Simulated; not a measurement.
# Charge state 0 of B_i (4-fold void) in BP (F-43m)

Wanted: the geometry of B_i (4-fold void) at charge 0 in BP (F-43m), and the states that it brings. We take a cell of 54 host atoms with 1 B put in.

Calculated with an electronic-structure code; plane-wave PAW DFT, r2SCAN; relaxation and single points of a defect supercell.

## Step 1: Starting point

The cell holds 55 atoms: 28 B and 27 P. Its edges and angles: a = 9.623 Å, b = 9.623 Å, c = 9.623 Å, α = 60.0°, β = 60.0°, γ = 60.0°. It derives from BP (space group F-43m). Nearest the centre at fractional (0.750, 0.083, 0.750): B55 at 0.00 Å, B41 at 1.96 Å, B37 at 1.96 Å, B5 at 1.96 Å, B47 at 1.96 Å, P36 at 2.27 Å, P52 at 2.27 Å, P22 at 2.27 Å.

As a file:

```xyz
55
Lattice="0.0000 6.8048 6.8048 6.8048 0.0000 6.8048 6.8048 6.8048 0.0000" Properties=species:S:1:pos:R:3 pbc="T T T"
B     0.0000    0.0000    0.0000
P     3.4024    3.4024    3.4024
B     2.2683    2.2683    0.0000
P     5.6707    5.6707    3.4024
B     4.5365    4.5365    0.0000
P     7.9389    7.9389    3.4024
B     2.2683    0.0000    2.2683
P     5.6707    3.4024    5.6707
B     4.5365    2.2683    2.2683
P     7.9389    5.6707    5.6707
B     6.8048    4.5365    2.2683
P    10.2072    7.9389    5.6707
B     4.5365    0.0000    4.5365
P     7.9389    3.4024    7.9389
B     6.8048    2.2683    4.5365
P    10.2072    5.6707    7.9389
B     9.0731    4.5365    4.5365
P    12.4755    7.9389    7.9389
B     0.0000    2.2683    2.2683
P     3.4024    5.6707    5.6707
B     2.2683    4.5365    2.2683
P     5.6707    7.9389    5.6707
B     4.5365    6.8048    2.2683
P     7.9389   10.2072    5.6707
B     2.2683    2.2683    4.5365
P     5.6707    5.6707    7.9389
B     4.5365    4.5365    4.5365
P     7.9389    7.9389    7.9389
B     6.8048    6.8048    4.5365
P    10.2072   10.2072    7.9389
B     4.5365    2.2683    6.8048
P     7.9389    5.6707   10.2072
B     6.8048    4.5365    6.8048
P    10.2072    7.9389   10.2072
B     9.0731    6.8048    6.8048
P    12.4755   10.2072   10.2072
B     0.0000    4.5365    4.5365
P     3.4024    7.9389    7.9389
B     2.2683    6.8048    4.5365
P     5.6707   10.2072    7.9389
B     4.5365    9.0731    4.5365
P     7.9389   12.4755    7.9389
B     2.2683    4.5365    6.8048
P     5.6707    7.9389   10.2072
B     4.5365    6.8048    6.8048
P     7.9389   10.2072   10.2072
B     6.8048    9.0731    6.8048
P    10.2072   12.4755   10.2072
B     4.5365    4.5365    9.0731
P     7.9389    7.9389   12.4755
B     6.8048    6.8048    9.0731
P    10.2072   10.2072   12.4755
B     9.0731    9.0731    9.0731
P    12.4755   12.4755   12.4755
B     5.6707   10.2072    5.6707
```

Screening for the image-charge correction: ε∞ = 9.31, ε0 = 9.42, computed on the host (DFPT, PBEsol, on the r2SCAN cell), and a cell off the functional's own equilibrium shifts the ionic part.

The cell's shortest repeat is 9.6 Å.

The run is spin-polarised, with the moment locked to 1 μB.

## Step 2: Relaxing the atoms, r2SCAN

Each atom starts 0.05 Å or so off its site in a random direction: a symmetric start keeps its symmetry, and would miss off-centre moves and Jahn–Teller distortions. Forces are taken on a 2×2×2 shifted mesh. The electron count is odd, so at least one spin is unpaired; this run locks the moment at 1 μB.

q0_M1.relax/input.yaml

```yaml
crystal:
  lattice:
    - [0.0, 2.26826757, 2.26826757]
    - [2.26826757, 0.0, 2.26826757]
    - [2.26826757, 2.26826757, 0.0]
  atoms:
    - { symbol: B, position: [0.0, 0.0, 0.0] }
    - { symbol: P, position: [0.75, 0.75, 0.75] }
  supercell: [3, 3, 3]
  defects: [{ interstitial: { symbol: B, position: [0.75, 0.083333, 0.75] } }]
basis:
  ecutwfc: 500
  xc_grid: 2
hamiltonian:
  xc: r2scan
kpoints:
  mp_grid: { grid: [2, 2, 2], shift: [0.5, 0.5, 0.5] }
magnetization:
  spin_polarized: true
  initial_magnetization: 1
  spin_locking: { lock_magnetization: hard }
scf:
  occupations: { method: fixed }
  max_iter: 100
output:
  forces: true
  charged_corrections: { epsilon: 9.31, static_epsilon: 9.42 }
relax:
  f_tol: 0.02
  max_steps: 80
  random_displacement: { amplitude: 0.05, seed: 4972 }
checkpoint:
  write: "../q0_M1.relax.run"
  compress: false
  write_wavefunctions: true
  write_every: 100000
```

The run is started by

```sh
dft run input.yaml --threads 4 --pin off --max-ram 7536MiB --backend cpu --events-out ev --progress --plain --runs-dir out
```

Numbers of over 12 decimals in the logs are rounded to 6 here.

What it wrote:

```text
[... repeated set-up lines and file paths are left out, and long positions are rounded to six places ...]
Warning: This run holds its total moment fixed (magnetization.spin_locking.lock_magnetization: hard) and mixes its density by anderson or broyden (scf.mixing.algorithm, typed or taken by auto). [...]
Engine: dft, aarch64-unknown-linux-gnu
Pseudopotentials: kind: paw
Pseudopotential: B, paw, valence charge 3, recommended cutoff 500 eV (meta_gga), B.paw
Pseudopotential: P, paw, valence charge 5, recommended cutoff 500 eV (meta_gga), P.paw
Functional definition: r2SCAN
  parameter k0 = 0.174
  parameter k1 = 0.065
  parameter a1 = 4.9479
  exchange = r2scan_x(k0 = k0, k1 = k1, a1 = a1)
  correlation = r2scan_c
Crystal: 55 atoms, lattice volume = 630.197 Å³
Basis set: ecut = 500 eV, 16049 PW (Γ), exchange–correlation on 144×144×144 points (8 copies of the dense FFT grid, shifted against one another)
Bands: 165, of which v1, the nominal top of the filled ones, is band 110 counted from 1 (109 counted from 0)
Symmetry: 1 space group operations
k-points: 4 of 8 (time reversal used)
Non-local potential: B, projectors of the file, l = 0: 2, l = 1: 2, l = 2: 1
Non-local potential: P, projectors of the file, l = 0: 2, l = 1: 2, l = 2: 2
PAW form: soft (Blöchl's): semilocal exchange-correlation on the pseudo side does not see the compensation charge
PAW frozen core: B, regenerated for the run's functional (the file was generated under x = pbe(κ = 0.804, μ = 0.219515), c = pbe(β = 0.066725))
PAW frozen core: P, regenerated for the run's functional (the file was generated under x = pbe(κ = 0.804, μ = 0.219515), c = pbe(β = 0.066725))
PAW one-centre angular grid: B, 302 points (default); XC on 160 Gauss nodes
PAW one-centre angular grid: P, 302 points (default); XC on 160 Gauss nodes
Initial density: superposition of atomic densities (chi_scale 0.1, normalization cell)
Starting moments: Σ|m| = 1 μB on 55 of 55 sites
Initial wavefunctions: pseudopotential atomic-orbital guess
Functional: x = r2scan, c = r2scan; τ floored in thin density (d = 2e-4 eV/Å³)
SCF iter   1: F=—  HF=-24907.997293 eV  |F-HF|=—  |Δ(HF+E_count)|=         —  Δρ=4.26e-2 (↑4.22e-2 ↓4.26e-2)  dr2=4.77e1  dr2_τ=1.39e0  dr2_m=5.58e-3  M=1.000 μB ∫|m|=1.000 μB  β_m=1.20  ethr=3.10e-3  ⟨swp⟩=5.0  Hψ=4687  notcnv=0  defer=407
preconditioner: auto → Resta (q_TF=auto, 2.288 Å⁻¹)  ε∞=4.5  [insulator: Δε(μ)=0.076 eV  Ē_g=11.647 eV  n_scr=136 (ndim 8)  ℏωp=21.9 eV  f_vac=0.000  ε∞_Penn≈4.5]
spin=Collinear: Resta preconditioning applied to the charge; magnetization (m = ρ↑ − ρ↓) channel mixes plain (no charge-response kernel on spin).
SCF iter   2: F=—  HF=-24901.190720 eV  |F-HF|=—  |Δ(HF+E_count)|=    6.81e0  Δρ=2.93e-2 (↑2.93e-2 ↓2.93e-2)  dr2=2.16e1  dr2_τ=3.80e-2  dr2_m=3.79e-4  M=1.000 μB ∫|m|=1.018 μB  β_m=1.20  ethr=3.10e-3  ⟨swp⟩=2.0  Hψ=2044  notcnv=0  defer=417  κ⁻¹=1.0e0(r=1)
SCF iter   3: F=—  HF=-24897.776150 eV  |F-HF|=—  |Δ(HF+E_count)|=    3.41e0  Δρ=1.00e-2 (↑1.00e-2 ↓1.00e-2)  dr2=2.29e0  dr2_τ=9.27e-3  dr2_m=3.15e-4  M=1.000 μB ∫|m|=1.052 μB  β_m=1.20  ethr=3.10e-3  ⟨swp⟩=2.0  Hψ=1850  notcnv=0  defer=401  κ⁻¹=5.7e-2(r=2)
SCF iter   4: F=—  HF=-24897.734250 eV  |F-HF|=—  |Δ(HF+E_count)|=   4.19e-2  Δρ=5.12e-3 (↑5.12e-3 ↓5.10e-3)  dr2=6.58e-1  dr2_τ=1.77e-3  dr2_m=1.86e-4  M=1.000 μB ∫|m|=1.038 μB  β_m=1.20  ethr=1.05e-3  ⟨swp⟩=2.8  Hψ=1537  notcnv=0  defer=427  κ⁻¹=7.0e-3(r=3)
SCF iter   5: F=—  HF=-24897.703366 eV  |F-HF|=—  |Δ(HF+E_count)|=   3.09e-2  Δρ=1.02e-3 (↑1.02e-3 ↓9.50e-4)  dr2=1.43e-2  dr2_τ=4.96e-4  dr2_m=1.27e-4  M=1.000 μB ∫|m|=1.028 μB  β_m=1.20  ethr=3.00e-4  ⟨swp⟩=2.5  Hψ=1712  notcnv=0  defer=428  κ⁻¹=9.5e-5(r=4)
SCF iter   6: F=—  HF=-24897.707049 eV  |F-HF|=—  |Δ(HF+E_count)|=   3.68e-3  Δρ=6.15e-4 (↑5.72e-4 ↓6.15e-4)  dr2=4.63e-3  dr2_τ=1.65e-4  dr2_m=2.22e-5  M=1.000 μB ∫|m|=1.036 μB  β_m=1.20  ethr=6.52e-6  ⟨swp⟩=3.0  Hψ=2123  notcnv=0  defer=428  κ⁻¹=4.3e-5(r=5)
SCF iter   7: F=—  HF=-24897.708723 eV  |F-HF|=—  |Δ(HF+E_count)|=   1.67e-3  Δρ=2.91e-4 (↑2.80e-4 ↓2.91e-4)  dr2=1.10e-3  dr2_τ=2.63e-5  dr2_m=8.18e-6  M=1.000 μB ∫|m|=1.033 μB  β_m=1.20  ethr=2.11e-6  ⟨swp⟩=3.0  Hψ=1965  notcnv=0  defer=428  κ⁻¹=2.3e-5(r=6)
SCF iter   8: F=—  HF=-24897.709439 eV  |F-HF|=—  |Δ(HF+E_count)|=   7.16e-4  Δρ=7.64e-5 (↑7.64e-5 ↓6.43e-5)  dr2=8.21e-5  dr2_τ=1.02e-6  dr2_m=2.36e-6  M=1.000 μB ∫|m|=1.031 μB  β_m=1.20  ethr=5.03e-7  ⟨swp⟩=2.0  Hψ=1805  notcnv=0  defer=428  κ⁻¹=3.8e-6(r=7)
SCF iter   9: F=—  HF=-24897.709475 eV  |F-HF|=—  |Δ(HF+E_count)|=   3.61e-5  Δρ=3.26e-5 (↑3.26e-5 ↓3.07e-5)  dr2=2.18e-5  dr2_τ=2.65e-7  dr2_m=1.88e-7  M=1.000 μB ∫|m|=1.031 μB  β_m=1.20  ethr=3.75e-8  ⟨swp⟩=3.0  Hψ=1813  notcnv=0  defer=428  κ⁻¹=6.2e-7(r=8)
SCF iter  10: F=—  HF=-24897.709464 eV  |F-HF|=—  |Δ(HF+E_count)|=   1.12e-5  Δρ=1.53e-5 (↑1.24e-5 ↓1.53e-5)  dr2=3.13e-6  dr2_τ=6.07e-8  dr2_m=1.11e-7  M=1.000 μB ∫|m|=1.032 μB  β_m=1.20  ethr=4.57e-9  ⟨swp⟩=5.0  Hψ=3520  notcnv=0  κ⁻¹=1.9e-7(r=8)
SCF iter  11: F=—  HF=-24897.709462 eV  |F-HF|=—  |Δ(HF+E_count)|=   1.35e-6  Δρ=6.96e-6 (↑5.10e-6 ↓6.96e-6)  dr2=6.20e-7  dr2_τ=1.28e-8  dr2_m=4.24e-8  M=1.000 μB ∫|m|=1.031 μB  β_m=1.20  ethr=1.43e-9  ⟨swp⟩=4.0  Hψ=3114  notcnv=0  κ⁻¹=4.5e-7(r=8)
SCF iter  12: F=-24897.709463 eV  HF=-24897.709463 eV  |F-HF|=1.23e-7  |Δ(HF+E_count)|=   3.41e-7  Δρ=3.16e-6 (↑3.16e-6 ↓2.62e-6)  dr2=1.71e-7  dr2_τ=6.16e-9  dr2_m=1.31e-8  M=1.000 μB ∫|m|=1.031 μB  ethr=2.83e-10  ⟨swp⟩=4.0  Hψ=3115  notcnv=0
SCF 1 converged in 12 iterations: F = -24897.709463 eV  dr2 = 1.71e-7
  greatest PAW one-centre occupation: 0.781 electrons in one spin orbital (limit 2), on the P atom at site 35 (counted from 0), in its partial waves of l = 0
relax step   1: F+E_penalty+E_count = -24897.70946271 eV  Δ(F+E_penalty+E_count) = +0.000e0 eV  max|allowed force component| = 2.100e0 eV/Å  Δτ_max = 0.0000 Å  (12 SCF iters, dr2 threshold 1.00e-5 eV, accepted)
[... the SCF cycles and remarks between the steps are left out from here to the last step ...]
relax step   2: F+E_penalty+E_count = -24899.11901526 eV  Δ(F+E_penalty+E_count) = -1.410e0 eV  max|allowed force component| = 1.126e0 eV/Å  Δτ_max = 0.0770 Å  (8 SCF iters, dr2 threshold 1.00e-4 eV, accepted)
relax step   3: F+E_penalty+E_count = -24899.60895458 eV  Δ(F+E_penalty+E_count) = -4.899e-1 eV  max|allowed force component| = 4.912e-1 eV/Å  Δτ_max = 0.2000 Å  (8 SCF iters, dr2 threshold 7.93e-5 eV, accepted)
[...]
relax step  10: F+E_penalty+E_count = -24900.40945989 eV  Δ(F+E_penalty+E_count) = -1.418e-3 eV  max|allowed force component| = 2.504e-2 eV/Å  Δτ_max = 0.0119 Å  (8 SCF iters, dr2 threshold 9.89e-7 eV, accepted)
SCF iter   1: F=—  HF=-24900.409834 eV  |F-HF|=—  |Δ(HF+E_count)|=         —  Δρ=1.04e-4 (↑9.85e-5 ↓1.04e-4)  dr2=2.77e-4  dr2_τ=2.16e-5  dr2_m=2.14e-6  M=1.000 μB ∫|m|=1.094 μB  β_m=1.20  ethr=1.10e-6  ⟨swp⟩=5.0  Hψ=2641  notcnv=0  defer=427
SCF iter   2: F=—  HF=-24900.409831 eV  |F-HF|=—  |Δ(HF+E_count)|=   2.95e-6  Δρ=7.23e-5 (↑7.04e-5 ↓7.23e-5)  dr2=1.30e-4  dr2_τ=2.07e-7  dr2_m=1.72e-7  M=1.000 μB ∫|m|=1.094 μB  β_m=1.20  ethr=1.27e-7  ⟨swp⟩=2.0  Hψ=1733  notcnv=0  defer=427  κ⁻¹=1.0e0(r=1)
SCF iter   3: F=—  HF=-24900.409796 eV  |F-HF|=—  |Δ(HF+E_count)|=   3.53e-5  Δρ=2.83e-5 (↑2.82e-5 ↓2.83e-5)  dr2=1.65e-5  dr2_τ=3.61e-8  dr2_m=3.20e-8  M=1.000 μB ∫|m|=1.094 μB  β_m=1.20  ethr=5.93e-8  ⟨swp⟩=2.5  Hψ=1806  notcnv=0  defer=421  κ⁻¹=1.4e-1(r=2)
SCF iter   4: F=—  HF=-24900.409588 eV  |F-HF|=—  |Δ(HF+E_count)|=   2.08e-4  Δρ=9.94e-6 (↑8.82e-6 ↓9.94e-6)  dr2=1.70e-6  dr2_τ=4.13e-9  dr2_m=2.46e-8  M=1.000 μB ∫|m|=1.094 μB  β_m=1.20  ethr=7.53e-9  ⟨swp⟩=3.0  Hψ=1828  notcnv=0  defer=421  κ⁻¹=4.3e-3(r=3)
SCF iter   5: F=—  HF=-24900.409588 eV  |F-HF|=—  |Δ(HF+E_count)|=   2.61e-7  Δρ=3.86e-6 (↑3.86e-6 ↓3.27e-6)  dr2=2.04e-7  dr2_τ=8.51e-10  dr2_m=5.47e-9  M=1.000 μB ∫|m|=1.094 μB  β_m=1.20  ethr=7.76e-10  ⟨swp⟩=3.0  Hψ=1832  notcnv=0  defer=421  κ⁻¹=5.5e-4(r=4)
SCF iter   6: F=—  HF=-24900.409588 eV  |F-HF|=—  |Δ(HF+E_count)|=   6.34e-8  Δρ=1.90e-6 (↑1.90e-6 ↓1.63e-6)  dr2=5.30e-8  dr2_τ=2.06e-10  dr2_m=9.59e-10  M=1.000 μB ∫|m|=1.094 μB  β_m=1.20  ethr=4.57e-11  ⟨swp⟩=5.0  Hψ=3367  notcnv=0  κ⁻¹=2.5e-4(r=5)
SCF iter   7: F=—  HF=-24900.409588 eV  |F-HF|=—  |Δ(HF+E_count)|=   1.74e-8  Δρ=7.37e-7 (↑7.03e-7 ↓7.37e-7)  dr2=9.85e-9  dr2_τ=5.49e-11  dr2_m=2.38e-10  M=1.000 μB ∫|m|=1.094 μB  β_m=1.20  ethr=2.42e-11  ⟨swp⟩=4.1  Hψ=3117  notcnv=0  κ⁻¹=5.8e-5(r=6)
SCF iter   8: F=-24900.409588 eV  HF=-24900.409588 eV  |F-HF|=4.47e-10  |Δ(HF+E_count)|=   4.47e-9  Δρ=3.06e-7 (↑2.94e-7 ↓3.06e-7)  dr2=1.90e-9  dr2_τ=1.45e-11  dr2_m=3.77e-11  M=1.000 μB ∫|m|=1.094 μB  ethr=4.50e-12  ⟨swp⟩=4.0  Hψ=2663  notcnv=0
SCF 11 converged in 8 iterations: F = -24900.409588 eV  dr2 = 1.90e-9
relax step  11: F+E_penalty+E_count = -24900.40958808 eV  Δ(F+E_penalty+E_count) = -1.282e-4 eV  max|allowed force component| = 3.633e-3 eV/Å  Δτ_max = 0.0048 Å  (8 SCF iters, accepted)
NSCF: frozen V_eff on 4 k-points
the band table was solved once a step of the walk had ended and its energy, with any forces and stress, was formed, with the checks that follow a solve (7499 applications of the Hamiltonian). They found nothing against the state; [...]
iter 1 solved again at ethr=1.00e-12 eV; its pass at ethr=3.10e-3 eV (dr2=1.90e-9 eV) is discarded
SCF iter   1: F=—  HF=-24900.409588 eV  |F-HF|=—  |Δ(HF+E_count)|=         —  Δρ=3.06e-7 (↑2.94e-7 ↓3.06e-7)  dr2=1.89e-9  dr2_τ=1.45e-11  dr2_m=3.71e-11  M=1.000 μB ∫|m|=1.094 μB  β_m=1.20  ethr=1.00e-12  ⟨swp⟩=2.0  Hψ=4508  notcnv=0
SCF iter   2: F=-24900.409588 eV  HF=-24900.409588 eV  |F-HF|=3.46e-10  |Δ(HF+E_count)|=  4.22e-10  Δρ=2.24e-7 (↑2.17e-7 ↓2.24e-7)  dr2=1.04e-9  dr2_τ=4.77e-12  dr2_m=4.97e-12  M=1.000 μB ∫|m|=1.094 μB  ethr=1.00e-12  ⟨swp⟩=2.5  Hψ=2232  notcnv=0
SCF 12 converged in 2 iterations: F = -24900.409588 eV  dr2 = 1.04e-9
NSCF: frozen V_eff on 4 k-points
the band table was solved once a step of the walk had ended and its energy, with any forces and stress, was formed, with the checks that follow a solve (4688 applications of the Hamiltonian). They found nothing against the state; [...]
SCF converged after 2 iterations
Stability not checked: this state was not tested for a lower state beside it, because the mixer in use, unlike msr1, does not test its closes by its own steps (another_mixer; see scf.mixing.algorithm and scf.lower_state_search)
Magnetization: 1.0000 μB (110.0000 up, 109.0000 down)
Absolute magnetization: 1.0979 μB (∫|ρ↑−ρ↓|, with the PAW one-centre terms)
Spin contamination: 0.0059 ħ² per cell (⟨S²⟩ above its minimum at these occupations)
Per-site moments (μB) at R_I (Å): [(0.00409188, 0.796590), (0.00496522, 0.808119), (0.00171976, 0.804722), [... 52 left out ...]
Free energy (F): -24900.409588 eV
Harris-Foulkes:  -24900.409588 eV  (|F-HF|=3.46e-10)
Internal energy: -24900.409588 eV  (E = F + TS)
E sigma→0 (E₀):  -24900.409588 eV
Fermi energy:    10.460830 (↑ 10.622304, ↓ 9.961512) eV
--- Per-component energies (eV) ---
  E_band       = 548.909348
  E_kinetic    = 3339.732824
  E_local      = -1830.410929  (includes V_loc(G=0)·N_el)
  E_nonlocal   = 1203.625785
  E_hartree    = 477.681140
  E_xc         = -2493.777349
  E_vxc        = -2965.724514  (∫ρ·V_xc dr)
  E_paw        = -17787.424128  (= ΣΔE_a)
  E_vpaw       = -289.479510  (= ΣTr[D̂ρ^β])
  E_aug_tail   = -0.000028  (compensation charges beyond the density's cutoff)
  E_vtau       = 135.803437  (kinetic-family band-sum trace: ∫τ·v_τ [+ j·A + Jᵃ·Aᵃ] dr)
  E_ewald      = -7806.867786
  E_core_change = -2.969116  (= ΣΔE_core)
  E_smearing   = -0.000000  (= −TS)
  E_closure    = -0.000000  (closes the sum)
  Σ components = -24900.409588   (vs F -24900.409588, Δ=0.00e0)
--- Forces (eV/Å), atoms counted from 1 ---
  atom   1  B      0.00052866     0.00067749     0.00052758
  atom   2  P     -0.00001417    -0.00050481     0.00012307
  [... 2 atoms left out ...]
  atom   5  B     -0.00165718    -0.00060425    -0.00083887
  [... 16 atoms left out ...]
  atom  22  P     -0.00064237     0.00038964    -0.00038531
  [... 1 atom left out ...]
  atom  24  P      0.00324210    -0.00278481    -0.00196178
  [... 11 atoms left out ...]
  atom  36  P     -0.00088603     0.00040454     0.00204999
  atom  37  B     -0.00095763    -0.00028485    -0.00072620
  [... 3 atoms left out ...]
  atom  41  B     -0.00059669    -0.00110860    -0.00037239
  [... 5 atoms left out ...]
  atom  47  B     -0.00009020     0.00042450     0.00072489
  [... 4 atoms left out ...]
  atom  52  P      0.00242459     0.00042084    -0.00050683
  [... 1 atom left out ...]
  atom  54  P     -0.00047166     0.00361570    -0.00069381
  atom  55  B      0.00039308     0.00028677     0.00057215
  max |Σ_I F_I| component: 2.43e-3 eV/Å
--- Band table (eV; the first three rows and the last of 8) ---
  k-point 0 ↑: bands = ["-7.1409", "-6.1372", "-5.4876", "-5.2639", [... 157 left out ...] "15.7805", "16.5555", "16.6854", "16.6855"]
  k-point 1 ↑: bands = ["-6.9452", "-6.3093", "-5.8976", "-5.5807", [... 157 left out ...] "15.8077", "15.8633", "15.9009", "15.9763"]
  [... further k-points left out ...]
--- Relaxed structure (11 steps of the walk, 10 accepted, 0 SCFs on fresh bases) ---
  F+E_penalty+E_count = -24900.40958808 eV   max|allowed force component| = 3.633e-3 eV/Å
  atoms:
    - { symbol: B, position: [0.002560, -0.001415, 0.003326] }
    - { symbol: P, position: [0.249368, 0.248911, 0.250128] }
    [... 2 atoms left out ...]
    - { symbol: B, position: [-0.007374, -0.001769, 0.666099] }
    [... 16 atoms left out ...]
    - { symbol: P, position: [0.580646, 0.247801, 0.581411] }
    [... 1 atom left out ...]
    - { symbol: P, position: [0.581325, 0.254784, 0.922663] }
    [... 11 atoms left out ...]
    - { symbol: P, position: [0.580640, 0.913553, 0.915671] }
    - { symbol: B, position: [0.665330, -0.001773, -0.006607] }
    [... 3 atoms left out ...]
    - { symbol: B, position: [0.664703, -0.002402, 0.665467] }
    [... 5 atoms left out ...]
    - { symbol: B, position: [0.665320, 0.325521, 0.666088] }
    [... 4 atoms left out ...]
    - { symbol: P, position: [0.914908, 0.913551, 0.581405] }
    [... 1 atom left out ...]
    - { symbol: P, position: [0.921882, 0.914189, 0.922645] }
    - { symbol: B, position: [0.789524, 0.122469, 0.790290] }
```

It took 9.9 min on 4 threads of Arm Neoverse V2, shared host; peak memory 3.6 GiB.

Relaxation path:

```csv
step,energy less that of the first step (eV),largest force component (eV/Å)
1,0.0000,2.1000
2,-1.4096,1.1265
3,-1.8995,0.4912
4,-2.1214,0.7782
5,-2.3873,0.6600
6,-2.6319,0.4013
7,-2.6101,0.5879
8,-2.6917,0.2183
9,-2.6986,0.0828
10,-2.7000,0.0250
11,-2.7001,0.0036
```

Relaxation step 7 was tried and not accepted.

The atoms that moved most (Å, from the sites as typed, ahead of the random displacement, the mean shift of all atoms taken out):

```csv
atom,dx,dy,dz,length
B55,0.537,0.537,0.537,0.930
B47,-0.060,-0.019,-0.061,0.088
B37,-0.060,-0.060,-0.019,0.088
B5,-0.019,-0.060,-0.060,0.088
P40,0.021,0.021,0.070,0.076
P24,0.070,0.021,0.021,0.076
P54,0.020,0.070,0.020,0.076
P22,-0.031,-0.038,-0.031,0.058
```

The largest force component ends at 0.0036 eV/Å, within the tolerance of 0.02 eV/Å. The energy fell by 2.70 eV, counted from the randomly displaced start.

Neighbours of B55 at the end:

```csv
atom,distance (Å)
B47,1.853
B5,1.853
B37,1.853
P24,1.943
P40,1.944
P54,1.944
B41,2.943
P22,2.954
P36,2.954
P52,2.954
P42,2.977
```

[end of part 1 of 2]

[Logs are printed without paths, hosts, clocks, repeated set-up lines and the standing remarks that a program may print on its own settings, such as how far it seeks lower states.]

[Hosts, paths, dates, database ids (printed as entryN), source tags and the programs' standing remarks are cut or masked in the printed files.]

[A defect's name tells the site on which it was built; relaxed atoms can leave that site.]

[For some hosts the program warned that the k-mesh of the response run may be too coarse for force constants and the static dielectric constant; such warnings are not shown here.]
